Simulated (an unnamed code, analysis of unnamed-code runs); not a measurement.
## Migration in TeO2 (P4_12_12): V_O hop (2.6 Å), charge +2

How high is the barrier when O changes place in TeO2 (P4_12_12)? The case: V_O hop (2.6 Å), charge +2, in a cell of 48 host atoms with 1 O taken out.

Calculated with the unnamed code; plane-wave PAW DFT, LDA; nudged elastic band between two relaxed defect structures at fixed charge in a uniform background.

## (1) The starting structure

The cell holds 47 atoms: 16 Te and 31 O. Cell: a = 9.969 Å, b = 9.969 Å, c = 9.969 Å, α = 123.2°, β = 123.2°, γ = 84.6°. It derives from TeO2 (space group P4_12_12). Nearest the centre at fractional (0.379, 0.252, 0.317): O33 at 1.31 Å, Te9 at 1.52 Å, O29 at 2.52 Å, Te1 at 2.74 Å, O19 at 2.87 Å, O45 at 2.93 Å, Te3 at 3.07 Å, Te13 at 3.20 Å. The cell carries charge +2.

The cell's shortest repeat is 9.5 Å.

## (2) Relaxation of the start point, charge +2

A barrier is counted from a minimum, so both ends are relaxed first. Small random displacements break the symmetry of the ideal sites, so that the defect can distort if it gains by it. The charge of +2 is set by the electron count, and a uniform background keeps the cell neutral.

The input, qp2.start/input.yaml:

```yaml
crystal:
  lattice:
    - [-4.74415802, 4.74415802, 7.37272066]
    - [4.74415802, -4.74415802, 7.37272066]
    - [4.74415802, 4.74415802, -7.37272066]
  atoms:
    - { symbol: Te, position: [0.24350387, 0.24350387, 0.98700774] }
    - { symbol: Te, position: [0.24350387, 0.74350387, 0.48700774] }
    - { symbol: Te, position: [0.74350387, 0.24350387, 0.48700774] }
    - { symbol: Te, position: [0.74350387, 0.74350387, 0.98700774] }
    - { symbol: Te, position: [0.11850387, 0.13149613, 0.5] }
    - { symbol: Te, position: [0.11850387, 0.63149613, 0.0] }
    - { symbol: Te, position: [0.61850387, 0.13149613, 0.0] }
    - { symbol: Te, position: [0.61850387, 0.63149613, 0.5] }
    - { symbol: Te, position: [0.38149613, 0.36850387, 0.5] }
    - { symbol: Te, position: [0.38149613, 0.86850387, 0.0] }
    - { symbol: Te, position: [0.88149613, 0.36850387, 0.0] }
    - { symbol: Te, position: [0.88149613, 0.86850387, 0.5] }
    - { symbol: Te, position: [0.00649613, 0.00649613, 0.01299226] }
    - { symbol: Te, position: [0.00649613, 0.50649613, 0.51299226] }
    - { symbol: Te, position: [0.50649613, 0.00649613, 0.51299226] }
    - { symbol: Te, position: [0.50649613, 0.50649613, 0.01299226] }
    - { symbol: O, position: [0.08332441, 0.02916877, 0.80609802] }
    - { symbol: O, position: [0.08332441, 0.52916877, 0.30609802] }
    - { symbol: O, position: [0.58332441, 0.02916877, 0.30609802] }
    - { symbol: O, position: [0.58332441, 0.52916877, 0.80609802] }
    - { symbol: O, position: [0.47307075, 0.02722639, 0.69390198] }
    - { symbol: O, position: [0.47307075, 0.52722639, 0.19390198] }
    - { symbol: O, position: [0.97307075, 0.02722639, 0.19390198] }
    - { symbol: O, position: [0.97307075, 0.52722639, 0.69390198] }
    - { symbol: O, position: [0.22277361, 0.27692925, 0.80609802] }
    - { symbol: O, position: [0.22277361, 0.77692925, 0.30609802] }
    - { symbol: O, position: [0.72277361, 0.27692925, 0.30609802] }
    - { symbol: O, position: [0.72277361, 0.77692925, 0.80609802] }
    - { symbol: O, position: [0.40222639, 0.20832441, 0.55415564] }
    - { symbol: O, position: [0.40222639, 0.70832441, 0.05415564] }
    - { symbol: O, position: [0.90222639, 0.20832441, 0.05415564] }
    - { symbol: O, position: [0.90222639, 0.70832441, 0.55415564] }
    - { symbol: O, position: [0.22083123, 0.16667559, 0.19390198] }
    - { symbol: O, position: [0.22083123, 0.66667559, 0.69390198] }
    - { symbol: O, position: [0.72083123, 0.16667559, 0.69390198] }
    - { symbol: O, position: [0.72083123, 0.66667559, 0.19390198] }
    - { symbol: O, position: [0.04167559, 0.34777361, 0.94584436] }
    - { symbol: O, position: [0.04167559, 0.84777361, 0.44584436] }
    - { symbol: O, position: [0.54167559, 0.84777361, 0.94584436] }
    - { symbol: O, position: [0.15192925, 0.34583123, 0.55415564] }
    - { symbol: O, position: [0.15192925, 0.84583123, 0.05415564] }
    - { symbol: O, position: [0.65192925, 0.34583123, 0.05415564] }
    - { symbol: O, position: [0.65192925, 0.84583123, 0.55415564] }
    - { symbol: O, position: [0.40416877, 0.09807075, 0.94584436] }
    - { symbol: O, position: [0.40416877, 0.59807075, 0.44584436] }
    - { symbol: O, position: [0.90416877, 0.09807075, 0.44584436] }
    - { symbol: O, position: [0.90416877, 0.59807075, 0.94584436] }
total_charge: 2
basis:
  ecutwfc: 420
  xc_grid: 2
hamiltonian:
  xc: lda
kpoints:
  mp_grid: { grid: [1, 1, 1], shift: [0.25, 0.25, 0.25] }
scf:
  occupations: { method: fixed }
  max_iter: 60
output:
  forces: true
relax:
  f_tol: 0.02
  max_steps: 70
  random_displacement: { amplitude: 0.03, seed: 8425 }
```

Started as:

```
dft run input.yaml --threads 8 --pin off --max-ram 14131MiB --backend cpu --events-out ev --progress --plain --runs-dir out
```

Numbers of over 12 decimals in the logs are rounded to 6 here.

The program printed:

```text
[... repeated set-up lines and file paths are left out, and long positions are rounded to six places ...]
The last accepted step is kept in <dir> (removed where the run ends without a failure and the disk answers)
Engine: dft, aarch64-unknown-linux-gnu
Pseudopotentials: kind: paw
Pseudopotential: Te, paw, valence charge 16, recommended cutoff 420 eV (normal), Te.paw
Pseudopotential: O, paw, valence charge 6, recommended cutoff 420 eV (normal), O.paw
Functional definition: SPW92
  exchange = slater_x
  correlation = pw_c
Crystal: 47 atoms, lattice volume = 663.752 Å³
Basis set: ecut = 420 eV, 13009 PW (Γ), exchange–correlation on 144×144×144 points (8 copies of the dense FFT grid, shifted against one another)
Bands: 267, of which v1, the nominal top of the filled ones, is band 220 counted from 1 (219 counted from 0)
Symmetry: 1 space group operations
k-points: 1
Non-local potential: Te, projectors of the file, l = 0: 2, l = 1: 2, l = 2: 2, l = 3: 2
Non-local potential: O, projectors of the file, l = 0: 2, l = 1: 2, l = 2: 1
PAW form: soft (Blöchl's): semilocal exchange-correlation on the pseudo side does not see the compensation charge
PAW frozen core: Te, regenerated for the run's functional, and the local potential with it (the file was generated under x = pbe(κ = 0.804, μ = 0.219515), c = pbe(β = 0.066725))
PAW frozen core: O, regenerated for the run's functional, and the local potential with it (the file was generated under x = pbe(κ = 0.804, μ = 0.219515), c = pbe(β = 0.066725))
PAW one-centre angular grid: Te, 590 points (default); XC on 64 Gauss nodes
PAW one-centre angular grid: O, 110 points (default); XC on 64 Gauss nodes
Initial density: superposition of atomic densities (neutral atoms scaled as one to the charged cell's electrons: chi_scale 0, normalization atom), corrected by the library's trained network
Initial wavefunctions: pseudopotential atomic-orbital guess
Functional: x = slater, c = lda
SCF iter   1: F=—  HF=-126436.171211 eV  |F-HF|=—  |Δ(HF+E_count)|=         —  Δρ=1.48e-2  dr2=3.71e0  ethr=1.77e-3  ⟨swp⟩=5.0  Hψ=893  notcnv=0  defer=45
preconditioner: auto → Resta (q_TF=auto, 2.548 Å⁻¹)  ε∞=4.9  [insulator: Δε(μ)=1.124 eV  Ē_g=12.282 eV  n_scr=176 (ndim 8)  ℏωp=24.1 eV  f_vac=0.038  ε∞_Penn≈4.9]
SCF iter   2: F=—  HF=-126435.284530 eV  |F-HF|=—  |Δ(HF+E_count)|=   8.87e-1  Δρ=7.25e-3  dr2=8.03e-1  ethr=8.43e-4  ⟨swp⟩=3.0  Hψ=298  notcnv=0  defer=45
SCF iter   3: F=—  HF=-126435.090986 eV  |F-HF|=—  |Δ(HF+E_count)|=   1.94e-1  Δρ=4.68e-3  dr2=1.63e-1  ethr=1.82e-4  ⟨swp⟩=3.0  Hψ=339  notcnv=0  defer=45
SCF iter   4: F=—  HF=-126435.059161 eV  |F-HF|=—  |Δ(HF+E_count)|=   3.18e-2  Δρ=1.82e-3  dr2=2.44e-2  ethr=3.71e-5  ⟨swp⟩=3.0  Hψ=503  notcnv=0  defer=45
SCF iter   5: F=—  HF=-126435.057521 eV  |F-HF|=—  |Δ(HF+E_count)|=   1.64e-3  Δρ=1.62e-3  dr2=2.32e-2  ethr=5.54e-6  ⟨swp⟩=3.0  Hψ=368  notcnv=0  defer=45
SCF iter   6: F=—  HF=-126435.053818 eV  |F-HF|=—  |Δ(HF+E_count)|=   3.70e-3  Δρ=3.04e-4  dr2=1.44e-3  ethr=5.27e-6  ⟨swp⟩=2.0  Hψ=321  notcnv=0  defer=45
SCF iter   7: F=—  HF=-126435.054009 eV  |F-HF|=—  |Δ(HF+E_count)|=   1.91e-4  Δρ=2.49e-4  dr2=5.90e-4  ethr=3.27e-7  ⟨swp⟩=2.0  Hψ=487  notcnv=0  defer=43
SCF iter   8: F=—  HF=-126435.053942 eV  |F-HF|=—  |Δ(HF+E_count)|=   6.69e-5  Δρ=9.76e-5  dr2=8.87e-5  ethr=1.34e-7  ⟨swp⟩=2.0  Hψ=335  notcnv=0  defer=43
SCF iter   9: F=—  HF=-126435.053933 eV  |F-HF|=—  |Δ(HF+E_count)|=   9.14e-6  Δρ=3.06e-5  dr2=1.17e-5  ethr=2.02e-8  ⟨swp⟩=2.0  Hψ=335  notcnv=0  defer=43
SCF iter  10: F=-126435.053931 eV  HF=-126435.053932 eV  |F-HF|=1.45e-6  |Δ(HF+E_count)|=   4.83e-7  Δρ=1.85e-5  dr2=2.40e-6  ethr=2.27e-9  ⟨swp⟩=4.0  Hψ=724  notcnv=0
SCF 1 converged in 10 iterations: F = -126435.053931 eV  dr2 = 2.40e-6
  greatest PAW one-centre occupation: 1.000 electrons in one spin orbital (limit 2), on the Te atom at site 1 (counted from 0), in its partial waves of l = 2
relax step   1: F+E_penalty+E_count = -126435.05393059 eV  Δ(F+E_penalty+E_count) = +0.000e0 eV  max|allowed force component| = 1.553e0 eV/Å  Δτ_max = 0.0000 Å  (10 SCF iters, dr2 threshold 1.00e-5 eV, accepted)
[... the SCF cycles and remarks between the steps are left out from here to the last step ...]
relax step   2: F+E_penalty+E_count = -126436.02658277 eV  Δ(F+E_penalty+E_count) = -9.727e-1 eV  max|allowed force component| = 1.133e0 eV/Å  Δτ_max = 0.1975 Å  (7 SCF iters, dr2 threshold 1.00e-4 eV, accepted)
relax step   3: F+E_penalty+E_count = -126436.47167099 eV  Δ(F+E_penalty+E_count) = -4.451e-1 eV  max|allowed force component| = 8.545e-1 eV/Å  Δτ_max = 0.1961 Å  (7 SCF iters, dr2 threshold 8.02e-5 eV, accepted)
relax step   4: F+E_penalty+E_count = -126436.71665460 eV  Δ(F+E_penalty+E_count) = -2.450e-1 eV  max|allowed force component| = 4.203e-1 eV/Å  Δτ_max = 0.1313 Å  (6 SCF iters, dr2 threshold 1.00e-4 eV, accepted)
relax step   5: F+E_penalty+E_count = -126436.75394719 eV  Δ(F+E_penalty+E_count) = -3.729e-2 eV  max|allowed force component| = 4.158e-1 eV/Å  Δτ_max = 0.1715 Å  (7 SCF iters, dr2 threshold 4.27e-5 eV, accepted)
relax step   6: F+E_penalty+E_count = -126436.78836105 eV  Δ(F+E_penalty+E_count) = -3.441e-2 eV  max|allowed force component| = 2.173e-1 eV/Å  Δτ_max = 0.1395 Å  (7 SCF iters, dr2 threshold 4.18e-5 eV, accepted)
relax step   7: F+E_penalty+E_count = -126436.80306361 eV  Δ(F+E_penalty+E_count) = -1.470e-2 eV  max|allowed force component| = 2.763e-1 eV/Å  Δτ_max = 0.2000 Å  (7 SCF iters, dr2 threshold 1.29e-5 eV, accepted)
relax step   8: F+E_penalty+E_count = -126436.83499120 eV  Δ(F+E_penalty+E_count) = -3.193e-2 eV  max|allowed force component| = 8.759e-2 eV/Å  Δτ_max = 0.1009 Å  (6 SCF iters, dr2 threshold 2.08e-5 eV, accepted)
relax step   9: F+E_penalty+E_count = -126436.83761471 eV  Δ(F+E_penalty+E_count) = -2.624e-3 eV  max|allowed force component| = 5.903e-2 eV/Å  Δτ_max = 0.0156 Å  (7 SCF iters, dr2 threshold 7.71e-7 eV, accepted)
SCF iter   1: F=—  HF=-126436.838920 eV  |F-HF|=—  |Δ(HF+E_count)|=         —  Δρ=8.83e-4  dr2=1.77e-3  ethr=4.56e-6  ⟨swp⟩=3.0  Hψ=446  notcnv=0  defer=45
SCF iter   2: F=—  HF=-126436.838565 eV  |F-HF|=—  |Δ(HF+E_count)|=   3.55e-4  Δρ=4.45e-4  dr2=4.73e-4  ethr=4.03e-7  ⟨swp⟩=2.0  Hψ=364  notcnv=0  defer=45
SCF iter   3: F=—  HF=-126436.838485 eV  |F-HF|=—  |Δ(HF+E_count)|=   8.05e-5  Δρ=1.54e-4  dr2=1.43e-4  ethr=1.08e-7  ⟨swp⟩=2.0  Hψ=431  notcnv=0  defer=42
SCF iter   4: F=—  HF=-126436.838471 eV  |F-HF|=—  |Δ(HF+E_count)|=   1.35e-5  Δρ=4.24e-5  dr2=1.12e-5  ethr=3.25e-8  ⟨swp⟩=2.0  Hψ=354  notcnv=0  defer=42
SCF iter   5: F=—  HF=-126436.838775 eV  |F-HF|=—  |Δ(HF+E_count)|=   3.04e-4  Δρ=1.29e-5  dr2=1.12e-6  ethr=2.56e-9  ⟨swp⟩=2.0  Hψ=318  notcnv=0  defer=42
SCF iter   6: F=—  HF=-126436.838775 eV  |F-HF|=—  |Δ(HF+E_count)|=   1.94e-9  Δρ=9.31e-6  dr2=5.06e-7  ethr=2.55e-10  ⟨swp⟩=2.0  Hψ=365  notcnv=0  defer=42
SCF iter   7: F=-126436.838775 eV  HF=-126436.838775 eV  |F-HF|=2.33e-10  |Δ(HF+E_count)|=   7.82e-8  Δρ=1.78e-6  dr2=1.98e-8  ethr=2.27e-11  ⟨swp⟩=3.0  Hψ=977  notcnv=0
SCF 10 converged in 7 iterations: F = -126436.838775 eV  dr2 = 1.98e-8
relax step  10: F+E_penalty+E_count = -126436.83877511 eV  Δ(F+E_penalty+E_count) = -1.160e-3 eV  max|allowed force component| = 1.375e-2 eV/Å  Δτ_max = 0.0081 Å  (7 SCF iters, accepted)
SCF converged after 7 iterations
Free energy (F): -126436.838775 eV
Harris-Foulkes:  -126436.838775 eV  (|F-HF|=2.33e-10)
Internal energy: -126436.838775 eV  (E = F + TS)
E sigma→0 (E₀):  -126436.838775 eV
Fermi energy:    8.617233 eV
--- Per-component energies (eV) ---
  E_band       = -4139.799065
  E_kinetic    = 8307.024314
  E_local      = -29136.156488  (includes V_loc(G=0)·N_el)
  E_nonlocal   = -3332.198971
  E_hartree    = 15912.852171
  E_xc         = -4210.289136
  E_vxc        = -4544.159106  (∫ρ·V_xc dr)
  E_paw        = -76721.719514  (= ΣΔE_a)
  E_vpaw       = -7260.088482  (= ΣTr[D̂ρ^β])
  E_aug_tail   = 0.073802  (compensation charges beyond the density's cutoff)
  E_ewald      = -37270.288099
  E_core_change = 13.863145  (= ΣΔE_core)
  E_smearing   = -0.000000  (= −TS)
  E_closure    = 0.000000  (closes the sum)
  E_deformation_potential = 31.301379  (in the stress; not in F)
  Σ components = -126436.838775   (vs F -126436.838775, Δ=0.00e0)
--- Forces (eV/Å), atoms counted from 1 ---
  atom   1  Te     0.00196688    -0.00378559     0.00721103
  atom   2  Te    -0.00458130     0.00020719    -0.00453422
  atom   3  Te    -0.00488593    -0.00524571    -0.00484627
  [... 5 atoms left out ...]
  atom   9  Te     0.00418006    -0.00642387     0.00414415
  [... 3 atoms left out ...]
  atom  13  Te     0.00030713    -0.00263805    -0.00043637
  [... 5 atoms left out ...]
  atom  19  O      0.00138447     0.00330396     0.00228510
  atom  20  O      0.00221505    -0.00601604    -0.00003760
  [... 8 atoms left out ...]
  atom  29  O     -0.00983100     0.00548610     0.00256823
  [... 3 atoms left out ...]
  atom  33  O     -0.00329092     0.00550966     0.00028815
  [... 10 atoms left out ...]
  atom  44  O     -0.00437115     0.00168412     0.00012657
  atom  45  O     -0.00714401     0.00574500     0.00300007
  [... 2 atoms left out ...]
  max |Σ_I F_I| component: 1.07e-5 eV/Å
--- Relaxed structure (10 steps of the walk, 10 accepted, 0 SCFs on fresh bases) ---
  F+E_penalty+E_count = -126436.83877511 eV   max|allowed force component| = 1.375e-2 eV/Å
  atoms:
    - { symbol: Te, position: [0.241536, 0.242500, 0.980525] }
    - { symbol: Te, position: [0.247281, 0.743532, 0.487635] }
    - { symbol: Te, position: [0.764136, 0.246766, 0.490490] }
    [... 5 atoms left out ...]
    - { symbol: Te, position: [0.336170, 0.364394, 0.507714] }
    [... 3 atoms left out ...]
    - { symbol: Te, position: [0.006649, 0.005331, 0.015024] }
    [... 5 atoms left out ...]
    - { symbol: O, position: [0.574520, 0.056881, 0.312447] }
    - { symbol: O, position: [0.580418, 0.521239, 0.784593] }
    [... 8 atoms left out ...]
    - { symbol: O, position: [0.406053, 0.212706, 0.574112] }
    [... 3 atoms left out ...]
    - { symbol: O, position: [0.224831, 0.170764, 0.216191] }
    [... 10 atoms left out ...]
    - { symbol: O, position: [0.394570, 0.092650, 0.927358] }
    - { symbol: O, position: [0.397225, 0.593769, 0.436178] }
    [... 2 atoms left out ...]
```

It took 36 s on 8 threads of Arm Neoverse V2, shared host; peak memory 1.2 GiB; 4.4 min of CPU time.

The steps of the relaxation:

```csv
step,energy less that of the first step (eV),largest force component (eV/Å)
1,0.0000,1.5532
2,-0.9727,1.1330
3,-1.4177,0.8545
4,-1.6627,0.4203
5,-1.7000,0.4158
6,-1.7344,0.2173
7,-1.7491,0.2763
8,-1.7811,0.0876
9,-1.7837,0.0590
10,-1.7848,0.0138
```

The atoms that moved most (Å, from the sites as typed, ahead of the random displacement):

```csv
atom,dx,dy,dz,length
Te9,0.233,-0.158,-0.420,0.506
O19,0.204,-0.142,0.094,0.266
O40,-0.195,0.035,0.087,0.217
O27,0.140,-0.155,-0.042,0.213
O24,-0.180,0.092,-0.007,0.202
Te3,-0.065,0.100,0.152,0.193
O30,0.102,0.141,0.075,0.190
Te5,-0.140,0.104,-0.075,0.189
```

Neighbours of O33 at the end:

```csv
atom,distance (Å)
Te13,1.938
Te9,2.035
O41,2.689
O31,2.760
O29,2.762
O17,2.862
O23,2.886
Te1,2.889
```

Among the atoms that came to bonding distance: O40–Te9 2.00 Å (from 2.68).

This step gave:

- free energy: -126436.8388 eV
- largest move from the ideal geometry of this structure, a common shift of the far atoms taken out: 0.5142 Å

The relaxation gained 1.785 eV and ended with a largest force component of 0.014 eV/Å.

## (3) Relaxation of the end point, charge +2

The end point is relaxed in the same cell and settings, so that the two energies compare.

The input, qp2.end/input.yaml:

```yaml
crystal:
  lattice:
    - [-4.74415802, 4.74415802, 7.37272066]
    - [4.74415802, -4.74415802, 7.37272066]
    - [4.74415802, 4.74415802, -7.37272066]
  atoms:
    - { symbol: Te, position: [0.24350387, 0.24350387, 0.98700774] }
    - { symbol: Te, position: [0.24350387, 0.74350387, 0.48700774] }
    - { symbol: Te, position: [0.74350387, 0.24350387, 0.48700774] }
[... 5 atom lines left out ...]
    - { symbol: Te, position: [0.38149613, 0.36850387, 0.5] }
    - { symbol: Te, position: [0.38149613, 0.86850387, 0.0] }
[... 2 atom lines left out ...]
    - { symbol: Te, position: [0.00649613, 0.00649613, 0.01299226] }
[... 3 atom lines left out ...]
    - { symbol: O, position: [0.08332441, 0.02916877, 0.80609802] }
[... 1 atom line left out ...]
    - { symbol: O, position: [0.58332441, 0.02916877, 0.30609802] }
    - { symbol: O, position: [0.58332441, 0.52916877, 0.80609802] }
[... 8 atom lines left out ...]
    - { symbol: O, position: [0.40222639, 0.20832441, 0.55415564] }
[... 3 atom lines left out ...]
    - { symbol: O, position: [0.537067, 0.337332, 0.439523] }
[... 10 atom lines left out ...]
    - { symbol: O, position: [0.40416877, 0.09807075, 0.94584436] }
    - { symbol: O, position: [0.40416877, 0.59807075, 0.44584436] }
[... 1 atom line left out ...]
    - { symbol: O, position: [0.90416877, 0.59807075, 0.94584436] }
total_charge: 2
basis:
  ecutwfc: 420
  xc_grid: 2
hamiltonian:
  xc: lda
kpoints:
  mp_grid: { grid: [1, 1, 1], shift: [0.25, 0.25, 0.25] }
scf:
  occupations: { method: fixed }
  max_iter: 60
output:
  forces: true
relax:
  f_tol: 0.02
  max_steps: 70
  random_displacement: { amplitude: 0.03, seed: 8425 }
```

The program printed:

```text
[...]
Crystal: 47 atoms, lattice volume = 663.752 Å³
Basis set: ecut = 420 eV, 13009 PW (Γ), exchange–correlation on 144×144×144 points (8 copies of the dense FFT grid, shifted against one another)
Bands: 267, of which v1, the nominal top of the filled ones, is band 220 counted from 1 (219 counted from 0)
Symmetry: 1 space group operations
k-points: 1
[...]
SCF iter   1: F=—  HF=-126436.152625 eV  |F-HF|=—  |Δ(HF+E_count)|=         —  Δρ=1.48e-2  dr2=3.64e0  ethr=1.77e-3  ⟨swp⟩=5.0  Hψ=899  notcnv=0  defer=45
[...]
SCF iter  10: F=-126435.050029 eV  HF=-126435.050031 eV  |F-HF|=1.13e-6  |Δ(HF+E_count)|=   9.02e-7  Δρ=1.60e-5  dr2=1.87e-6  ethr=2.27e-9  ⟨swp⟩=4.0  Hψ=722  notcnv=0
SCF 1 converged in 10 iterations: F = -126435.050029 eV  dr2 = 1.87e-6
[...]
atom  45  O     -0.00140761     0.00100222    -0.00091161
  [... 2 atoms left out ...]
  max |Σ_I F_I| component: 2.06e-5 eV/Å
--- Relaxed structure (13 steps of the walk, 11 accepted, 0 SCFs on fresh bases) ---
  F+E_penalty+E_count = -126436.83888646 eV   max|allowed force component| = 6.373e-3 eV/Å
  atoms:
    - { symbol: Te, position: [0.237782, 0.238280, 0.979918] }
    - { symbol: Te, position: [0.241504, 0.744942, 0.487518] }
    - { symbol: Te, position: [0.743405, 0.238282, 0.483375] }
    [... 5 atoms left out ...]
    - { symbol: Te, position: [0.398494, 0.388903, 0.517231] }
    [... 3 atoms left out ...]
    - { symbol: Te, position: [-0.046697, -0.039008, -0.028592] }
    [... 5 atoms left out ...]
    - { symbol: O, position: [0.592115, 0.019192, 0.301499] }
    - { symbol: O, position: [0.589481, 0.525905, 0.798608] }
    [... 8 atoms left out ...]
    - { symbol: O, position: [0.387076, 0.199537, 0.517968] }
    [... 3 atoms left out ...]
    - { symbol: O, position: [0.523582, 0.327929, 0.414270] }
    [... 10 atoms left out ...]
    - { symbol: O, position: [0.405745, 0.098478, 0.950806] }
    - { symbol: O, position: [0.422328, 0.606652, 0.474033] }
    [... 2 atoms left out ...]
[key lines of the parts left out:]
SCF converged after 2 iterations
Free energy (F): -126436.838886 eV
Fermi energy:    8.616611 eV
```

Wall time 46 s (8 threads); peak memory 1.2 GiB; 5.6 min of CPU time.

The steps of the relaxation:

```csv
step,energy less that of the first step (eV),largest force component (eV/Å)
1,0.0000,1.6749
2,-0.9939,1.2092
3,-1.4380,0.8422
4,-1.6784,0.3949
5,-1.6118,1.2498
6,-1.7631,0.4245
7,-1.7814,0.1418
8,-1.7447,0.2408
9,-1.7875,0.0286
10,-1.7882,0.0333
11,-1.7887,0.0287
12,-1.7889,0.0064
13,-1.7889,0.0064
```

Relaxation steps 5, 8 were tried and not accepted.

The atoms that moved most (Å, from the sites as typed, ahead of the random displacement):

```csv
atom,dx,dy,dz,length
Te13,-0.160,-0.233,-0.420,0.506
O29,-0.140,-0.201,0.092,0.262
O28,0.037,0.194,0.087,0.216
O45,0.089,0.180,-0.009,0.201
Te9,0.099,0.066,0.150,0.192
Te4,0.104,0.139,-0.075,0.189
O21,0.139,-0.101,0.072,0.186
O41,0.107,-0.105,-0.104,0.183
```

Neighbours of O33 at the end:

```csv
atom,distance (Å)
Te9,1.885
Te3,2.175
O27,2.678
O45,2.723
Te8,2.771
O19,2.804
O29,2.806
O20,2.868
```

Among the atoms that came to bonding distance: Te13–O28 2.00 Å (from 2.68).

This step gave:

```
free energy                                                                                       : -126436.8389 eV
largest move from the ideal geometry of this structure, a common shift of the far atoms taken out : 0.5136 Å
```

The relaxation gained 1.789 eV and ended with a largest force component of 0.0064 eV/Å. The end lies within 1 meV of the start.

[end of part 1 of 2]

[Logs are printed without paths, hosts, clocks, repeated set-up lines and the standing remarks that a program may print on its own settings, such as how far it seeks lower states.]

[Hosts, paths, dates, database ids (printed as entryN), source tags and the programs' standing remarks are cut or masked in the printed files.]
